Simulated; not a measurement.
**The self-interstitial S_i (8-fold void) in Li9S3N (Pm-3m) at charge 0**

One charge state (0) of a self-interstitial in Li9S3N (Pm-3m), run in a cell of 104 host atoms with 1 S put in.

Method: plane-wave PAW DFT, PBEsol and LDA; relaxation and single points of a defect supercell.

**1. Starting point**

The cell holds 105 atoms: 72 Li, 25 S and 8 N. Cell: a = 10.909 Å, b = 10.909 Å, c = 10.909 Å, α = 90.0°, β = 90.0°, γ = 90.0°. It derives from Li9S3N (space group Pm-3m). Nearest the centre at fractional (0.000, 0.000, 0.250): S105 at 0.00 Å, Li9 at 2.28 Å, Li53 at 2.28 Å, Li34 at 2.28 Å, Li81 at 2.28 Å, Li57 at 2.28 Å, Li30 at 2.28 Å, Li2 at 2.28 Å.

The host's dielectric constants go in as inputs: 4.54 for the electrons alone, 11.18 with the ions, from a response run on this crystal (DFPT, PBEsol) at that run's own cell.

The cell's shortest repeat is 10.9 Å.

The total moment is held at 2 μB.

**2. Relaxing the atoms, PBEsol**

Random displacements of about 0.05 Å break the site symmetry at the start, so that the relaxation can reach a distorted minimum if there is one. Forces are taken at one point at (¼, ¼, ¼). The moment is locked at 2 μB to get this spin state; other moments, where tried, are runs of their own.

q0_M2.relax/input.yaml reads:

```yaml
crystal:
  lattice:
    - [5.45472802, 0.0, 0.0]
    - [0.0, 5.45472802, 0.0]
    - [0.0, 0.0, 5.45472802]
  atoms:
    - { symbol: Li, position: [0.78303726, 0.21696274, 0.78303726] }
    - { symbol: Li, position: [0.21696274, 0.21696274, 0.21696274] }
    - { symbol: Li, position: [0.78303726, 0.78303726, 0.78303726] }
    - { symbol: Li, position: [0.21696274, 0.78303726, 0.21696274] }
    - { symbol: Li, position: [0.78303726, 0.21696274, 0.21696274] }
    - { symbol: Li, position: [0.78303726, 0.78303726, 0.21696274] }
    - { symbol: Li, position: [0.5, 0.5, 0.5] }
    - { symbol: Li, position: [0.21696274, 0.78303726, 0.78303726] }
    - { symbol: Li, position: [0.21696274, 0.21696274, 0.78303726] }
    - { symbol: S, position: [0.5, 0.5, 0.0] }
    - { symbol: S, position: [0.0, 0.5, 0.5] }
    - { symbol: S, position: [0.5, 0.0, 0.5] }
    - { symbol: "N", position: [0.0, 0.0, 0.0] }
  supercell: [2, 2, 2]
  defects: [{ interstitial: { symbol: S, position: [0.0, 0.0, 0.25] } }]
basis:
  ecutwfc: 420
  xc_grid: 2
hamiltonian:
  xc: pbesol
kpoints:
  mp_grid: { grid: [1, 1, 1], shift: [0.25, 0.25, 0.25] }
magnetization:
  spin_polarized: true
  initial_magnetization: 2
  spin_locking: { lock_magnetization: hard }
scf:
  occupations: { method: fixed }
  max_iter: 100
output:
  forces: true
  charged_corrections: { epsilon: 4.54, static_epsilon: 11.18 }
relax:
  f_tol: 0.02
  max_steps: 80
  random_displacement: { amplitude: 0.05, seed: 7156 }
checkpoint:
  write: "../q0_M2.relax.run"
  compress: false
  write_wavefunctions: true
  write_every: 100000
```

The run is started by

```
dft run input.yaml --threads 4 --pin off --max-ram 7536MiB --backend cpu --events-out ev --progress --plain --runs-dir out
```

Numbers of over 12 decimals in the logs are rounded to 6 here.

Log:

```text
[... repeated set-up lines and file paths are left out, and long positions are rounded to six places ...]
Engine: dft, aarch64-unknown-linux-gnu
Pseudopotentials: kind: paw
Pseudopotential: Li, paw, valence charge 3, recommended cutoff 420 eV (normal), Li.paw
Pseudopotential: S, paw, valence charge 6, recommended cutoff 420 eV (normal), S.paw
Pseudopotential: N, paw, valence charge 5, recommended cutoff 420 eV (normal), N.paw
Functional definition: PBEsol
  exchange = pbesol_x
  correlation = pbesol_c
Crystal: 105 atoms, lattice volume = 1298.402 Å³
Basis set: ecut = 420 eV, 25413 PW (Γ), exchange–correlation on 150×150×150 points (8 copies of the dense FFT grid, shifted against one another)
Bands: 309, of which v1, the nominal top of the filled ones, is band 203 counted from 1 (202 counted from 0)
Symmetry: 1 space group operations
k-points: 1
Non-local potential: Li, projectors of the file, l = 0: 3, l = 1: 2, l = 2: 1
Non-local potential: S, projectors of the file, l = 0: 2, l = 1: 2, l = 2: 2
Non-local potential: N, projectors of the file, l = 0: 2, l = 1: 2, l = 2: 1
PAW form: soft (Blöchl's): semilocal exchange-correlation on the pseudo side does not see the compensation charge
PAW frozen core: S, regenerated for the run's functional, and the local potential with it (the file was generated under x = pbe(κ = 0.804, μ = 0.219515), c = pbe(β = 0.066725))
PAW frozen core: N, regenerated for the run's functional, and the local potential with it (the file was generated under x = pbe(κ = 0.804, μ = 0.219515), c = pbe(β = 0.066725))
PAW one-centre angular grid: Li, 110 points (default); XC on 64 Gauss nodes
PAW one-centre angular grid: S, 110 points (default); XC on 64 Gauss nodes
PAW one-centre angular grid: N, 110 points (default); XC on 64 Gauss nodes
Initial density: superposition of atomic densities (chi_scale 0.1, normalization cell, long waves kept (reshape's long-wave potential 0.25 eV rms))
Starting moments: Σ|m| = 2 μB on 105 of 105 sites
Initial wavefunctions: pseudopotential atomic-orbital guess
Functional: x = pbesol(κ = 0.804, μ = 0.123457), c = pbesol(β = 0.046)
SCF iter   1: F=—  HF=-39887.717233 eV  |F-HF|=—  |Δ(HF+E_count)|=         —  Δρ=2.35e-2 (↑2.03e-2 ↓2.35e-2)  dr2=5.53e1  dr2_m=2.56e-1  M=2.000 μB ∫|m|=2.010 μB  β_m=0.30  ethr=3.10e-3  ⟨swp⟩=5.0  Hψ=1866  notcnv=0  defer=203
preconditioner: auto → Resta (q_TF=auto, 2.248 Å⁻¹)  ε∞=3.2  [insulator: Δε(μ)=1.095 eV  Ē_g=11.121 eV  n_scr=250 (ndim 8)  ℏωp=16.7 eV  f_vac=0.000  ε∞_Penn≈3.2]
spin=Collinear: Resta preconditioning applied to the charge; magnetization (m = ρ↑ − ρ↓) channel mixes plain (no charge-response kernel on spin).
SCF iter   2: F=—  HF=-39876.538323 eV  |F-HF|=—  |Δ(HF+E_count)|=    1.12e1  Δρ=1.39e-2 (↑1.16e-2 ↓1.39e-2)  dr2=1.58e1  dr2_m=1.53e-1  M=2.000 μB ∫|m|=2.014 μB  β_m=0.43  ethr=3.10e-3  ⟨swp⟩=2.0  Hψ=902  notcnv=0  defer=204
SCF iter   3: F=—  HF=-39872.955246 eV  |F-HF|=—  |Δ(HF+E_count)|=    3.58e0  Δρ=1.04e-2 (↑6.39e-3 ↓1.04e-2)  dr2=3.88e0  dr2_m=1.85e-1  M=2.000 μB ∫|m|=2.041 μB  β_m=0.61  ethr=3.10e-3  ⟨swp⟩=2.5  Hψ=737  notcnv=0  defer=207
SCF iter   4: F=—  HF=-39872.612277 eV  |F-HF|=—  |Δ(HF+E_count)|=   3.43e-1  Δρ=8.60e-3 (↑4.67e-3 ↓8.60e-3)  dr2=3.95e0  dr2_m=9.18e-2  M=2.000 μB ∫|m|=2.092 μB  β_m=0.56  ethr=9.56e-4  ⟨swp⟩=2.0  Hψ=891  notcnv=0  defer=208
SCF iter   5: F=—  HF=-39872.195132 eV  |F-HF|=—  |Δ(HF+E_count)|=   4.17e-1  Δρ=4.28e-3 (↑1.20e-3 ↓4.28e-3)  dr2=5.21e-1  dr2_m=4.71e-2  M=2.000 μB ∫|m|=2.086 μB  β_m=0.55  ethr=9.56e-4  ⟨swp⟩=2.5  Hψ=635  notcnv=0  defer=208
SCF iter   6: F=—  HF=-39872.176427 eV  |F-HF|=—  |Δ(HF+E_count)|=   1.87e-2  Δρ=3.30e-3 (↑6.56e-4 ↓3.30e-3)  dr2=3.35e-1  dr2_m=3.15e-2  M=2.000 μB ∫|m|=2.095 μB  β_m=0.46  ethr=1.28e-4  ⟨swp⟩=2.0  Hψ=776  notcnv=0  defer=205
SCF iter   7: F=—  HF=-39872.155340 eV  |F-HF|=—  |Δ(HF+E_count)|=   2.11e-2  Δρ=1.79e-3 (↑4.44e-4 ↓1.79e-3)  dr2=6.77e-2  dr2_m=1.11e-2  M=2.000 μB ∫|m|=2.099 μB  β_m=0.64  ethr=8.26e-5  ⟨swp⟩=2.0  Hψ=554  notcnv=0  defer=206
SCF iter   8: F=—  HF=-39872.153648 eV  |F-HF|=—  |Δ(HF+E_count)|=   1.69e-3  Δρ=7.71e-4 (↑1.88e-4 ↓7.71e-4)  dr2=1.38e-2  dr2_m=2.12e-3  M=2.000 μB ∫|m|=2.110 μB  β_m=0.74  ethr=1.67e-5  ⟨swp⟩=2.5  Hψ=653  notcnv=0  defer=208
SCF iter   9: F=—  HF=-39872.153050 eV  |F-HF|=—  |Δ(HF+E_count)|=   5.99e-4  Δρ=3.25e-4 (↑1.25e-4 ↓3.25e-4)  dr2=2.88e-3  dr2_m=3.34e-4  M=2.000 μB ∫|m|=2.116 μB  β_m=0.70  ethr=3.40e-6  ⟨swp⟩=2.0  Hψ=656  notcnv=0  defer=208
SCF iter  10: F=—  HF=-39872.151914 eV  |F-HF|=—  |Δ(HF+E_count)|=   1.14e-3  Δρ=1.71e-4 (↑7.24e-5 ↓1.71e-4)  dr2=7.53e-4  dr2_m=8.67e-5  M=2.000 μB ∫|m|=2.119 μB  β_m=0.67  ethr=7.09e-7  ⟨swp⟩=2.0  Hψ=860  notcnv=0  defer=208
SCF iter  11: F=—  HF=-39872.151888 eV  |F-HF|=—  |Δ(HF+E_count)|=   2.65e-5  Δρ=8.29e-5 (↑3.91e-5 ↓8.29e-5)  dr2=2.16e-4  dr2_m=1.83e-5  M=2.000 μB ∫|m|=2.120 μB  β_m=0.60  ethr=1.86e-7  ⟨swp⟩=2.0  Hψ=657  notcnv=0  defer=208
SCF iter  12: F=—  HF=-39872.151880 eV  |F-HF|=—  |Δ(HF+E_count)|=   7.18e-6  Δρ=4.50e-5 (↑2.36e-5 ↓4.50e-5)  dr2=7.75e-5  dr2_m=4.86e-6  M=2.000 μB ∫|m|=2.122 μB  β_m=0.52  ethr=5.32e-8  ⟨swp⟩=2.5  Hψ=682  notcnv=0  defer=208
SCF iter  13: F=—  HF=-39872.151874 eV  |F-HF|=—  |Δ(HF+E_count)|=   6.10e-6  Δρ=1.19e-5 (↑9.52e-6 ↓1.19e-5)  dr2=3.09e-6  dr2_m=6.40e-7  M=2.000 μB ∫|m|=2.121 μB  β_m=0.54  ethr=2.46e-9  ⟨swp⟩=2.0  Hψ=1507  notcnv=0
SCF iter  14: F=—  HF=-39872.151875 eV  |F-HF|=—  |Δ(HF+E_count)|=   8.01e-7  Δρ=1.01e-5 (↑4.54e-6 ↓1.01e-5)  dr2=1.78e-6  dr2_m=4.32e-7  M=2.000 μB ∫|m|=2.121 μB  β_m=0.61  ethr=7.61e-10  ⟨swp⟩=3.0  Hψ=1294  notcnv=0
SCF iter  15: F=-39872.151875 eV  HF=-39872.151875 eV  |F-HF|=4.00e-7  |Δ(HF+E_count)|=   3.34e-7  Δρ=4.14e-6 (↑1.54e-6 ↓4.14e-6)  dr2=5.81e-7  dr2_m=4.46e-8  M=2.000 μB ∫|m|=2.121 μB  ethr=4.39e-10  ⟨swp⟩=3.0  Hψ=1294  notcnv=0
SCF 1 converged in 15 iterations: F = -39872.151875 eV  dr2 = 5.81e-7
  greatest PAW one-centre occupation: 1.000 electrons in one spin orbital (limit 2), on the Li atom at site 33 (counted from 0), in its partial waves of l = 0
relax step   1: F+E_penalty+E_count = -39872.15187499 eV  Δ(F+E_penalty+E_count) = +0.000e0 eV  max|allowed force component| = 2.167e0 eV/Å  Δτ_max = 0.0000 Å  (15 SCF iters, dr2 threshold 1.00e-5 eV, accepted)
[... the SCF cycles and remarks between the steps are left out from here to the last step ...]
relax step   2: F+E_penalty+E_count = -39873.51262310 eV  Δ(F+E_penalty+E_count) = -1.361e0 eV  max|allowed force component| = 7.236e-1 eV/Å  Δτ_max = 0.1946 Å  (7 SCF iters, dr2 threshold 1.00e-4 eV, accepted)
relax step   3: F+E_penalty+E_count = -39873.79502500 eV  Δ(F+E_penalty+E_count) = -2.824e-1 eV  max|allowed force component| = 1.895e-1 eV/Å  Δτ_max = 0.1691 Å  (8 SCF iters, dr2 threshold 3.27e-5 eV, accepted)
relax step   4: F+E_penalty+E_count = -39873.62993822 eV  Δ(F+E_penalty+E_count) = +1.651e-1 eV  max|allowed force component| = 3.412e-1 eV/Å  Δτ_max = 0.1833 Å  (9 SCF iters, dr2 threshold 2.46e-6 eV, rejected (line search))
relax step   5: F+E_penalty+E_count = -39873.85486556 eV  Δ(F+E_penalty+E_count) = -5.984e-2 eV  max|allowed force component| = 6.462e-2 eV/Å  Δτ_max = 0.0916 Å  (9 SCF iters, accepted)
relax step   6: F+E_penalty+E_count = -39873.79238794 eV  Δ(F+E_penalty+E_count) = +6.248e-2 eV  max|allowed force component| = 3.737e-1 eV/Å  Δτ_max = 0.1000 Å  (10 SCF iters, rejected (line search))
relax step   7: F+E_penalty+E_count = -39873.86734945 eV  Δ(F+E_penalty+E_count) = -1.248e-2 eV  max|allowed force component| = 2.090e-2 eV/Å  Δτ_max = 0.0351 Å  (9 SCF iters, accepted)
relax step   8: F+E_penalty+E_count = -39873.86734363 eV  Δ(F+E_penalty+E_count) = +5.815e-6 eV  max|allowed force component| = 8.393e-2 eV/Å  Δτ_max = 0.0265 Å  (8 SCF iters, rejected (line search))
SCF iter   1: F=—  HF=-39873.870955 eV  |F-HF|=—  |Δ(HF+E_count)|=         —  Δρ=4.57e-4 (↑1.78e-4 ↓4.57e-4)  dr2=6.90e-3  dr2_m=5.86e-4  M=2.000 μB ∫|m|=2.149 μB  β_m=0.30  ethr=1.29e-5  ⟨swp⟩=5.0  Hψ=1032  notcnv=0  defer=208
SCF iter   2: F=—  HF=-39873.870435 eV  |F-HF|=—  |Δ(HF+E_count)|=   5.20e-4  Δρ=2.15e-4 (↑1.62e-4 ↓2.15e-4)  dr2=1.29e-3  dr2_m=1.40e-4  M=2.000 μB ∫|m|=2.148 μB  β_m=0.34  ethr=1.70e-6  ⟨swp⟩=2.0  Hψ=850  notcnv=0  defer=208
SCF iter   3: F=—  HF=-39873.870386 eV  |F-HF|=—  |Δ(HF+E_count)|=   4.87e-5  Δρ=1.58e-4 (↑9.65e-5 ↓1.58e-4)  dr2=5.86e-4  dr2_m=9.27e-5  M=2.000 μB ∫|m|=2.148 μB  β_m=0.51  ethr=3.17e-7  ⟨swp⟩=2.0  Hψ=632  notcnv=0  defer=200
SCF iter   4: F=—  HF=-39873.870406 eV  |F-HF|=—  |Δ(HF+E_count)|=   1.92e-5  Δρ=2.64e-5 (↑2.64e-5 ↓2.58e-5)  dr2=2.46e-5  dr2_m=2.88e-6  M=2.000 μB ∫|m|=2.148 μB  β_m=0.58  ethr=1.44e-7  ⟨swp⟩=2.0  Hψ=680  notcnv=0  defer=200
SCF iter   5: F=—  HF=-39873.869486 eV  |F-HF|=—  |Δ(HF+E_count)|=   9.20e-4  Δρ=1.09e-5 (↑1.07e-5 ↓1.09e-5)  dr2=5.92e-6  dr2_m=1.87e-7  M=2.000 μB ∫|m|=2.148 μB  β_m=0.56  ethr=6.05e-9  ⟨swp⟩=2.0  Hψ=680  notcnv=0  defer=200
SCF iter   6: F=—  HF=-39873.869485 eV  |F-HF|=—  |Δ(HF+E_count)|=   4.29e-7  Δρ=5.01e-6 (↑4.06e-6 ↓5.01e-6)  dr2=7.14e-7  dr2_m=5.87e-8  M=2.000 μB ∫|m|=2.148 μB  β_m=0.65  ethr=1.46e-9  ⟨swp⟩=2.0  Hψ=654  notcnv=0  defer=200
iter 7 did not close the SCF: its close was put off for a magnetic moment that had not settled (scf_convergence_deferred on its scf_iter line)
SCF iter   7: F=-39873.869485 eV  HF=-39873.869485 eV  |F-HF|=7.40e-9  |Δ(HF+E_count)|=   1.60e-7  Δρ=1.46e-6 (↑1.08e-6 ↓1.46e-6)  dr2=5.76e-8  dr2_m=5.43e-9  M=2.000 μB ∫|m|=2.148 μB  β_m=0.75  ethr=2.46e-11  ⟨swp⟩=2.0  Hψ=1518  notcnv=0
SCF iter   8: F=-39873.869485 eV  HF=-39873.869485 eV  |F-HF|=2.29e-8  |Δ(HF+E_count)|=   2.81e-8  Δρ=6.92e-7 (↑6.92e-7 ↓6.82e-7)  dr2=2.92e-8  dr2_m=2.59e-10  M=2.000 μB ∫|m|=2.148 μB  ethr=1.42e-11  ⟨swp⟩=1.0  Hψ=1306  notcnv=0
SCF 9 converged in 8 iterations: F = -39873.869485 eV  dr2 = 2.92e-8
relax step   9: F+E_penalty+E_count = -39873.86948536 eV  Δ(F+E_penalty+E_count) = -2.136e-3 eV  max|allowed force component| = 1.063e-2 eV/Å  Δτ_max = 0.0129 Å  (8 SCF iters, accepted)
NSCF: frozen V_eff on 1 k-points
the band table was solved once a step of the walk had ended and its energy, with any forces and stress, was formed, with the checks that follow a solve (2952 applications of the Hamiltonian). They found nothing against the state; [...]
SCF converged after 8 iterations
Stability checked in part: among states of this total moment the steps that led to this state did not find it unstable. No probe was made; neither looks for a lower state of another moment (fixed_total_moment; see scf.lower_state_search)
Magnetization: 2.0000 μB (204.0000 up, 202.0000 down)
Absolute magnetization: 2.1464 μB (∫|ρ↑−ρ↓|, with the PAW one-centre terms)
Spin contamination: 0.0056 ħ² per cell (⟨S²⟩ above its minimum at these occupations)
Per-site moments (μB) at R_I (Å): [(0.0016185, 0.847486), (0.00159659, 0.891863), (0.00012091, 0.843139), [... 102 left out ...]
Free energy (F): -39873.869485 eV
Harris-Foulkes:  -39873.869485 eV  (|F-HF|=2.29e-8)
Internal energy: -39873.869485 eV  (E = F + TS)
E sigma→0 (E₀):  -39873.869485 eV
Fermi energy:    4.261813 (↑ 4.218486, ↓ 4.261813) eV
--- Per-component energies (eV) ---
  E_band       = -5901.170527
  E_kinetic    = 5372.395536
  E_local      = -12759.951523  (includes V_loc(G=0)·N_el)
  E_nonlocal   = -1303.581529
  E_hartree    = 3884.330589
  E_xc         = -3701.323045
  E_vxc        = -3861.208860  (∫ρ·V_xc dr)
  E_paw        = -16995.211216  (= ΣΔE_a)
  E_vpaw       = -1117.492176  (= ΣTr[D̂ρ^β])
  E_aug_tail   = 0.002044  (compensation charges beyond the density's cutoff)
  E_ewald      = -14372.303863
  E_core_change = 1.773523  (= ΣΔE_core)
  E_smearing   = -0.000000  (= −TS)
  E_closure    = 0.000000  (closes the sum)
  Σ components = -39873.869485   (vs F -39873.869485, Δ=0.00e0)
--- Forces (eV/Å), atoms counted from 1 ---
  atom   1  Li    -0.00083075     0.00102796    -0.00081663
  atom   2  Li     0.00137102    -0.00037491    -0.00645757
  [... 6 atoms left out ...]
  atom   9  Li     0.00254203     0.00380574     0.00004962
  [... 20 atoms left out ...]
  atom  30  Li    -0.00049539     0.00229775     0.00188471
  [... 3 atoms left out ...]
  atom  34  Li     0.00368901    -0.00375362    -0.00370446
  [... 2 atoms left out ...]
  atom  37  S     -0.00968069    -0.00075483    -0.00210767
  [... 15 atoms left out ...]
  atom  53  Li    -0.00103162     0.00024089    -0.00151844
  [... 3 atoms left out ...]
  atom  57  Li     0.00253034    -0.00129179     0.00254022
  [... 23 atoms left out ...]
  atom  81  Li    -0.00400025    -0.00226053     0.00130582
  [... 2 atoms left out ...]
  atom  84  Li    -0.00225202     0.00194234    -0.00178702
  [... 20 atoms left out ...]
  atom 105  S      0.00321555     0.00601251     0.00285218
  max |Σ_I F_I| component: 1.43e-5 eV/Å
--- Band table (eV) ---
  k-point 0 ↑: bands = ["-41.4234", "-41.4229", "-41.4175", "-41.4173", [... 301 left out ...] "11.9675", "11.9899", "12.0058", "12.0314"]
  k-point 0 ↓: bands = ["-41.4234", "-41.4229", "-41.4175", "-41.4173", [... 301 left out ...] "11.9757", "12.0022", "12.0157", "12.0391"]
--- Relaxed structure (9 steps of the walk, 6 accepted, 0 SCFs on fresh bases) ---
  F+E_penalty+E_count = -39873.86948536 eV   max|allowed force component| = 1.063e-2 eV/Å
  atoms:
    - { symbol: Li, position: [0.392285, 0.108886, 0.391224] }
    - { symbol: Li, position: [0.109435, 0.114904, 0.107283] }
    [... 6 atoms left out ...]
    - { symbol: Li, position: [0.109798, 0.114012, 0.391455] }
    [... 20 atoms left out ...]
    - { symbol: Li, position: [0.109959, 0.885254, 0.105162] }
    [... 3 atoms left out ...]
    - { symbol: Li, position: [0.110034, 0.885142, 0.393705] }
    [... 2 atoms left out ...]
    - { symbol: S, position: [0.002998, 0.721666, 0.249491] }
    [... 15 atoms left out ...]
    - { symbol: Li, position: [0.890926, 0.115663, 0.393442] }
    [... 3 atoms left out ...]
    - { symbol: Li, position: [0.889834, 0.115152, 0.104710] }
    [... 23 atoms left out ...]
    - { symbol: Li, position: [0.890689, 0.886173, 0.391857] }
    [... 2 atoms left out ...]
    - { symbol: Li, position: [0.890955, 0.885720, 0.107097] }
    [... 20 atoms left out ...]
    - { symbol: S, position: [-0.000153, 0.000179, 0.249112] }
```

Run time: 6.4 min. Hardware: 4 threads of Arm Neoverse V2, shared host; peak memory 4.1 GiB.

Step by step:

```csv
step,energy less that of the first step (eV),largest force component (eV/Å)
1,0.0000,2.1668
2,-1.3607,0.7236
3,-1.6431,0.1895
4,-1.4781,0.3412
5,-1.7030,0.0646
6,-1.6405,0.3737
7,-1.7155,0.0209
8,-1.7155,0.0839
9,-1.7176,0.0106
```

Relaxation steps 4, 6, 8 were tried and not accepted.

The atoms that moved most (Å, from the sites as typed, ahead of the random displacement, the mean shift of all atoms taken out):

```csv
atom,dx,dy,dz,length
S37,0.030,-0.312,0.001,0.314
S11,-0.027,0.312,-0.001,0.313
S64,-0.131,0.035,0.000,0.136
S12,0.129,-0.034,0.001,0.133
N13,-0.001,0.002,-0.124,0.124
N26,0.001,-0.003,0.122,0.122
Li7,0.004,0.108,0.003,0.109
Li85,-0.008,-0.108,0.000,0.108
```

The largest force component ends at 0.0106 eV/Å, within the tolerance of 0.02 eV/Å. The energy fell by 1.72 eV, counted from the randomly displaced start.

Neighbours of S105 at the end:

```csv
atom,distance (Å)
Li84,2.317
Li2,2.322
Li81,2.322
Li9,2.322
Li53,2.341
Li30,2.341
Li57,2.344
Li34,2.347
```

[end of part 1 of 2]

[Logs are printed without paths, hosts, clocks, repeated set-up lines and the standing remarks that a program may print on its own settings, such as how far it seeks lower states.]

[Hosts, paths, dates, database ids (printed as entryN), source tags and the programs' standing remarks are cut or masked in the printed files.]

[A defect's name tells the site on which it was built; relaxed atoms can leave that site.]

[For some hosts the program warned that the k-mesh of the response run may be too coarse for force constants and the static dielectric constant; such warnings are not shown here.]
